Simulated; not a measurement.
# MoS2 (P6_3/mmc): phonons against volume

Aim: how the vibrations of MoS2 shift with volume, and the expansion that follows.

Main program and level: unnamed code; DFT PBEsol, scalar-relativistic, plane waves, PAW; PAW set soft_1.

**Measured values to reproduce.**

For MoS2, 2H (literature value), “Pressure coefficients for direct optical transitions in MoS2, MoSe2, WS2, and WSe2 crystals and semiconductor to metal transitions” (2016, pmc:4877596) quotes earlier work: lattice constant c (c, literature experiment) 12.32 Å [literature value; a second literature value of 12.30 is listed beside it].

Report form: the programs' logs are mostly left out.

The database entry behind the starting cell differs from later determinations by our own check (about 0.3 % long), so it need not match the best structure at ambient conditions.

### 1. Set-up

It takes space group P6_3/mmc (No. 194, hexagonal). The conventional cell has a = 3.169 Å, b = 3.169 Å, c = 12.324 Å, α = 90.00°, β = 90.00°, γ = 120.00°. Nearest to Mo lie 6 S at 2.41 Å. Nearest to S lie 3 Mo at 2.41 Å. Farther neighbours and most contacts between anions are not listed.

### 2. A first coarse run

Before spending time, one coarse run tells the gap and the pressure of the starting cell.

input.yaml reads:

```yaml
crystal:
  lattice:
    - [3.169, 0.0, 0.0]
    - [-1.5845, 2.7444345046, 0.0]
    - [0.0, 0.0, 12.324]
  atoms:
    - { symbol: Mo, position: [0.3333333333, 0.6666666667, 0.25] }
    - { symbol: Mo, position: [0.6666666667, 0.3333333333, 0.75] }
    - { symbol: S, position: [0.3333333333, 0.6666666667, 0.623] }
    - { symbol: S, position: [0.6666666667, 0.3333333333, 0.123] }
    - { symbol: S, position: [0.3333333333, 0.6666666667, 0.877] }
    - { symbol: S, position: [0.6666666667, 0.3333333333, 0.377] }
kpoints:
  mp_grid: { grid: [6, 6, 2] }
hamiltonian:
  xc: pbesol
  pseudopotentials: { kind: paw, paw: { folder: soft_1 }, xc_functional: pbe }
scf:
  occupations: { method: gaussian, width: 0.1 }
  lower_state_search: "off"
output:
  forces: true
  stress: true
  eigenvalues: true
```

Command:

```
> dft run input.yaml --threads 18 --pin off --max-ram 92160MiB --backend cuda --events-out ev --progress --plain --runs-dir out
```

Elapsed: 1.4 s, on 1 × NVIDIA GB200 with 18 threads of Arm Neoverse V2, shared host; peak memory 1.1 GiB; 2.2 s of CPU time.

A gap read on the k-mesh alone can miss the band edges.

Numbers from this step:

* pressure: -2.957 GPa
* gap on the k-mesh: 0.8434 eV
* volume per atom: 17.86 Å³/atom

Force by atom:

```
atom  x (eV/Å)  y (eV/Å)  z (eV/Å)   size
 Mo1     0.000     0.000     0.000  0.000
 Mo2     0.000     0.000     0.000  0.000
  S3     0.000     0.000     0.308  0.308
  S4     0.000     0.000     0.308  0.308
  S5     0.000     0.000    -0.308  0.308
  S6     0.000     0.000    -0.308  0.308
```

The start is under -3.0 GPa at this level and looks like an insulator or semiconductor on this mesh.

### 3. Finding the static equilibrium

Phonons are second derivatives about a minimum, so cell and atoms are relaxed first, inside the symmetry of the start.

Edit input.yaml of step 2 so:

```diff
@@ -13,3 +13,3 @@
 kpoints:
-  mp_grid: { grid: [6, 6, 2] }
+  mp_grid: { grid: [12, 12, 4] }
 hamiltonian:
@@ -18,3 +18,3 @@
 scf:
-  occupations: { method: gaussian, width: 0.1 }
+  occupations: { method: gaussian, width: 0.02 }
   lower_state_search: "off"
@@ -24 +24,6 @@
   eigenvalues: true
+relax:
+  adjacent_minimum: "off"
+  f_tol: 0.005
+  max_steps: 80
+  cell: { stress_tol: 0.05 }
```

Wall time 5.3 s (1 × NVIDIA GB200 with 18 threads); peak memory 1.1 GiB; 14 s of CPU time.

Relaxation path:

```
step  energy less that of the first step (eV)  largest force component (eV/Å)  pressure (GPa)  volume (Å³)
   1                                   0.0000                          0.3117           -2.95       107.18
   2                                  -0.0153                          0.0161            1.47       105.42
   3                                  -0.0265                          0.0013            0.00       107.24
   4                                  -0.0265                          0.0028            0.02       107.39
   5                                  -0.0265                          0.0052           -0.02       107.49
   6                                  -0.0265                          0.0000            0.00       107.51
  7*                                  -0.0266                          0.0000            0.00       107.51
```

Relaxation steps marked * repeat the geometry before them on a plane-wave basis chosen anew for their cell, so energy and pressure can jump there.

The run keeps the 24 symmetry operations that it works with, so distortions that break them were not tested.

```
conventional cell, symmetrised  before   after  change
                         a (Å)   3.169   3.142  -0.9 %
                         b (Å)   3.169   3.142  -0.9 %
                         c (Å)  12.324  12.579  +2.1 %
              volume (Å³/atom)   17.86   17.92  +0.3 %
```

The atoms that moved most (Å, as changes of fractional coordinates times the final cell):

```
atom     dx     dy      dz  length
  S5  0.000  0.000  -0.038   0.038
  S4  0.000  0.000   0.038   0.038
  S6  0.000  0.000  -0.038   0.038
  S3  0.000  0.000   0.038   0.038
```

This step gave:

```yaml
pressure: 8.43e-4 GPa
gap_on_the_k_mesh: 0.9809 eV
volume_per_atom: 17.92 Å³/atom
```

The relaxation ends with a pressure of 0.00 GPa.

### 4. Tight relaxation

The relaxation is repeated with tighter thresholds on force and stress, since phonons are sensitive to what is left; a change of mesh or smearing in the input moves the cell too.

input.yaml, the sections that differ from step 3:

```yaml
crystal:
  lattice:
    - [3.1415190798, 0.0, 0.0]
    - [-1.5707595399, 2.7206353295, 0.0]
    - [0.0, 0.0, 12.5791170168]
  atoms:
    - { symbol: Mo, position: [0.3333333333, 0.6666666667, 0.25] }
    - { symbol: Mo, position: [0.6666666667, 0.3333333333, 0.75] }
    - { symbol: S, position: [0.3333333333, 0.6666666667, 0.6260580064] }
    - { symbol: S, position: [0.6666666667, 0.3333333333, 0.1260580064] }
    - { symbol: S, position: [0.3333333333, 0.6666666667, 0.8739419936] }
    - { symbol: S, position: [0.6666666667, 0.3333333333, 0.3739419936] }
scf:
  occupations: { method: fixed }
  lower_state_search: "off"
relax:
  adjacent_minimum: "off"
  f_tol: 0.001
  max_steps: 60
  cell: { stress_tol: 0.01 }
# kpoints, hamiltonian, output: as in step 3
```

Wall time 2.4 s (1 × NVIDIA GB200 with 18 threads); peak memory 1.1 GiB.

Little changed from the start: no atom moved by 0.005 Å and no cell edge by 0.1 %.

Numbers from this step:

| Item | Value |
| --- | --- |
| pressure | 8.41e-4 GPa |

The residual pressure is 8.4e-4 GPa, small enough for phonons.

### 5. Phonons, V/V0 1

The same q-mesh and k-mesh are kept at every volume, so that much of their error can cancel in the differences.

input.yaml, the sections that differ from step 4:

```yaml
output:
  eigenvalues: true
phonons:
  method: dfpt
  dielectric: true
  rigid_motions: translations
  qmesh: [3, 3, 1]
  temperatures: { t_max: 1000, t_step: 50 }
  qpath:
    path:
      - [[0.0, 0.0, 0.0], [0.5, 0.0, 0.0], [0.33333333, 0.33333333, 0.0], [0.0, 0.0, 0.0], [0.0, 0.0, 0.5], [0.5, 0.0, 0.5], [0.33333333, 0.33333333, 0.5], [0.0, 0.0, 0.5]]
      - [[0.5, 0.0, 0.5], [0.5, 0.0, 0.0]]
      - [[0.33333333, 0.33333333, 0.0], [0.33333333, 0.33333333, 0.5]]
    npoints: 10
# crystal, kpoints, hamiltonian, scf: as in step 4
# relax: removed
```

Wall time 16 s (1 × NVIDIA GB200 with 18 threads); peak memory 4.4 GiB; 1.7 min of CPU time.

This step gave:

```
lowest frequency on the path             : 0 cm⁻¹
zero-point energy                        : 0.3280 eV/cell
point group                              : 6/mmm
highest frequency                        : 469.9 cm⁻¹
Debye temperature from the second moment : 581 K
```

LO-TO term included. Phonon branches along the path, in cm⁻¹:

```
    point  branch 1  branch 2  branch 3  branch 4  branch 15  branch 16  branch 17  branch 18
        Γ         0         0         0        25        405        407        468        470
  halfway        95        98       111       114        411        413        424        425
        M       160       162       166       173        390        390        407        408
  halfway       172       177       179       179        383        383        401        401
        K       182       182       186       186        381        382        395        395
  halfway       110       115       132       135        409        411        413        414
        Γ         0         0         0        25        405        407        468        470
  halfway        10        10        13        23        405        406        470        470
        A        18        18        18        18        406        406        470        470
  halfway        96        96       113       113        412        412        425        425
        L       161       161       170       170        390        390        407        407
  halfway       174       174       179       179        383        383        401        401
        H       181       181       187       187        382        382        395        395
  halfway       112       112       133       133        410        410        414        414
        A        18        18        18        18        406        406        470        470
jump to L       161       161       170       170        390        390        407        407
  halfway       160       162       167       172        390        390        407        408
        M       160       162       166       173        390        390        407        408
jump to K       182       182       186       186        381        382        395        395
  halfway       182       182       187       187        381        382        395        395
        H       181       181       187       187        382        382        395        395
```

The phonon density of states has structure finer than the step of the table below, so its rows give means over 20 cm⁻¹, whole bins alone (the curve runs from 2.5 to 472 cm⁻¹). Peaks (cm⁻¹: height): 167.5: 0.0741, 227.5: 0.0864, 307.5: 0.0838, 332.5: 0.195, 352.5: 0.125, 377.5: 0.218, 407.5: 0.192.

Tetrahedra on 24 24 5, mean over bins of 5 cm⁻¹. Phonon density of states against wavenumber; means over each step:

```
wavenumber (cm⁻¹)  phonon density of states (1/cm⁻¹/cell)
               20                                 0.00226
               40                                 0.00840
               60                                  0.0116
               80                                  0.0149
              100                                  0.0190
              120                                  0.0246
              140                                  0.0343
              160                                  0.0612
              180                                  0.0505
              200                                  0.0152
              220                                  0.0442
              240                                  0.0138
              260                                       0
              280                                  0.0115
              300                                  0.0601
              320                                  0.0730
              340                                  0.0943
              360                                  0.0647
              380                                   0.132
              400                                   0.100
              420                                  0.0452
              440                                  0.0109
              460                                 0.00804
```

Harmonic. Thermo, by row:

```
T (K)  F_vib (meV/atom)  S (J/mol-atom/K)  C_V (J/mol-atom/K)
    0             54.66                 0                   0
   50             54.48              1.13               2.431
  100              53.1             4.474               8.108
  150             49.67             8.836               13.51
  200             43.93             13.26               17.14
  250             35.98             17.35               19.43
  300             26.02             21.03               20.89
  350             14.25             24.33               21.85
  400              0.87             27.29               22.52
  450            -13.98             29.97                  23
  500            -30.16             32.41               23.35
  550            -47.54             34.65               23.61
  600            -66.04             36.72               23.82
  650            -85.57             38.63               23.98
  700            -106.1             40.41               24.11
  750            -127.4             42.08               24.21
  800            -149.7             43.64                24.3
  850            -172.7             45.12               24.37
  900            -196.4             46.51               24.43
  950            -220.8             47.84               24.48
 1000              -246             49.09               24.53
```

The modes has structure finer than the step of the table below, so its rows give means over 20 cm⁻¹, whole bins alone (the curve runs from -10 to 494 cm⁻¹). Peaks (cm⁻¹: height): Mo 173.8: 0.0432, 227.7: 0.0445, 376.7: 0.0741, 408.4: 0.0385; S 161.2: 0.0280, 227.7: 0.0243, 332.3: 0.138, 351.4: 0.0965, 376.7: 0.104, 408.4: 0.124.

Phonopy on the run's constants, 21x21x5 mesh, Gaussian sigma 3.6 cm⁻¹. Modes against wavenumber; means over each step; values in 1/cm⁻¹/cell:

```
wavenumber (cm⁻¹)       Mo        S
                0   1.1e-4   7.3e-5
               20  0.00145   9.8e-4
               40  0.00535  0.00371
               60  0.00648  0.00466
               80  0.00842  0.00615
              100   0.0109  0.00801
              120   0.0137   0.0101
              140   0.0204   0.0146
              160   0.0359   0.0242
              180   0.0336   0.0177
              200   0.0104  0.00491
              220   0.0284   0.0149
              240  0.00947  0.00520
              260        0   2.7e-7
              280   1.4e-5   0.0121
              300   2.8e-4   0.0591
              320   7.7e-4   0.0724
              340  0.00138   0.0935
              360   0.0110   0.0543
              380   0.0531   0.0772
              400   0.0286   0.0720
              420   0.0124   0.0328
              440  0.00443  0.00648
              460  0.00321  0.00479
              480   2.1e-4   3.2e-4
```

Born charge (rows field, columns displacement) (e), principal values of the symmetric part by kind of site:

```
atom  atoms with these values    low  middle   high   mean
 Mo1                        2  -1.12   -1.12  -0.62  -0.95
  S3                        4   0.31    0.56   0.56   0.48
```

In full for Mo1:

```
-1.12  0.00  0.00
 0.00 -1.12  0.00
 0.00  0.00 -0.62
```

ε∞:

```
14.79  0.00  0.00
 0.00 14.79  0.00
 0.00  0.00  6.02
```

No LO-TO term. Modes at Γ, with each element's share of the kinetic energy:

```
mode  frequency (cm⁻¹)  symmetry  Mo %  S %
   1               0.0         -    60   40
   2               0.0         -    60   40
   3               0.0         -    60   40
   4              25.2       E2g    60   40
   5              25.2       E2g    60   40
   6              34.6       B1g    60   40
   7             284.6         -     0  100
   8             284.6         -     0  100
   9             286.0         -     0  100
  10             286.0         -     0  100
  11             384.6         -    40   60
  12             384.6         -    40   60
  13             384.7         -    40   60
  14             384.7         -    40   60
  15             405.2         -     0  100
  16             406.6         -     0  100
  17             467.9       A2u    40   60
  18             469.9       B1g    40   60
```

Displacements in mode 4 (25.2 cm⁻¹), the largest set to 1:
```
Mo1 -0.07  1.00  0.00
Mo2  0.07 -1.00  0.00
S3   0.07 -1.00  0.00
S4  -0.07  1.00  0.00
S5   0.07 -1.00  0.00
S6  -0.07  1.00  0.00
```

Displacements in mode 8 (284.6 cm⁻¹), the largest set to 1:
```
Mo1  0.00  0.00  0.00
Mo2  0.00  0.00  0.00
S3   0.33  1.00  0.00
S4  -0.33 -1.00  0.00
S5  -0.33 -1.00  0.00
S6   0.33  1.00  0.00
```

No mode is imaginary beyond numerical noise at the solved wavevectors.

### 6. Relaxing at fixed volume, V/V0 1.015

Each volume of the series is relaxed in shape and positions, since modes respond to internal strain as well.

The cell differs from the one that the last finished run ended in (a 3.142 → 3.157 Å, b 3.142 → 3.157 Å, c 12.579 → 12.642 Å).

input.yaml, the sections that differ from step 5:

```yaml
crystal:
  lattice:
    - [3.1571487852, 0.0, 0.0]
    - [-1.5785743926, 2.7341710515, 0.0]
    - [0.0, 0.0, 12.6417007187]
  atoms:
    - { symbol: Mo, position: [0.3333333333, 0.6666666667, 0.25] }
    - { symbol: Mo, position: [0.6666666667, 0.3333333333, 0.75] }
    - { symbol: S, position: [0.3333333333, 0.6666666667, 0.6260580064] }
    - { symbol: S, position: [0.6666666667, 0.3333333333, 0.1260580064] }
    - { symbol: S, position: [0.3333333333, 0.6666666667, 0.8739419936] }
    - { symbol: S, position: [0.6666666667, 0.3333333333, 0.3739419936] }
output:
  forces: true
  stress: true
  eigenvalues: true
relax:
  adjacent_minimum: "off"
  f_tol: 0.001
  max_steps: 60
  cell: { stress_tol: 0.01, fix: [volume] }
# kpoints, hamiltonian, scf: as in step 5
# phonons: removed
```

Run time: 4.6 s. Hardware: 1 × NVIDIA GB200 with 18 threads; peak memory 1.1 GiB.

The steps of the relaxation:

```
step  energy less that of the first step (eV)  largest force component (eV/Å)  pressure (GPa)  volume (Å³)
   1                                   0.0000                          0.2462           -2.21       109.13
   2                                  -0.0096                          0.0603            0.17       109.13
   3                                  -0.0100                          0.0087           -0.25       109.13
   4                                  -0.0100                          0.0014           -0.25       109.13
   5                                  -0.0100                          0.0000           -0.24       109.13
  6*                                  -0.0100                          0.0000           -0.24       109.13
```

Relaxation steps marked * repeat the geometry before them on a plane-wave basis chosen anew for their cell, so energy and pressure can jump there.

Forces are held to the 24 operations that the run works with; a distortion that breaks them can't arise in this run.

```
conventional cell, symmetrised  before   after  change
                         a (Å)   3.157   3.144  -0.4 %
                         b (Å)   3.157   3.144  -0.4 %
                         c (Å)  12.642  12.751  +0.9 %
              volume (Å³/atom)   18.19   18.19  +0.0 %
```

The atoms that moved most (Å, as changes of fractional coordinates times the final cell):

```
atom     dx     dy      dz  length
  S5  0.000  0.000  -0.022   0.022
  S4  0.000  0.000   0.022   0.022
  S6  0.000  0.000  -0.022   0.022
  S3  0.000  0.000   0.022   0.022
```

[end of part 1 of 3]

[Logs are printed without paths, hosts, clocks, repeated set-up lines and the standing remarks that a program may print on its own settings, such as how far it seeks lower states.]

[Hosts, paths, dates, database ids (printed as entryN), source tags and the programs' standing remarks are cut or masked in the printed files.]

[A step with changed settings may run another functional than the one named; its input shows which.]

[Pressures of single members of a volume series are the stress at the run's cutoff; with an incomplete basis they can lie off −dE/dV of the same runs, and they are not shown converged.]
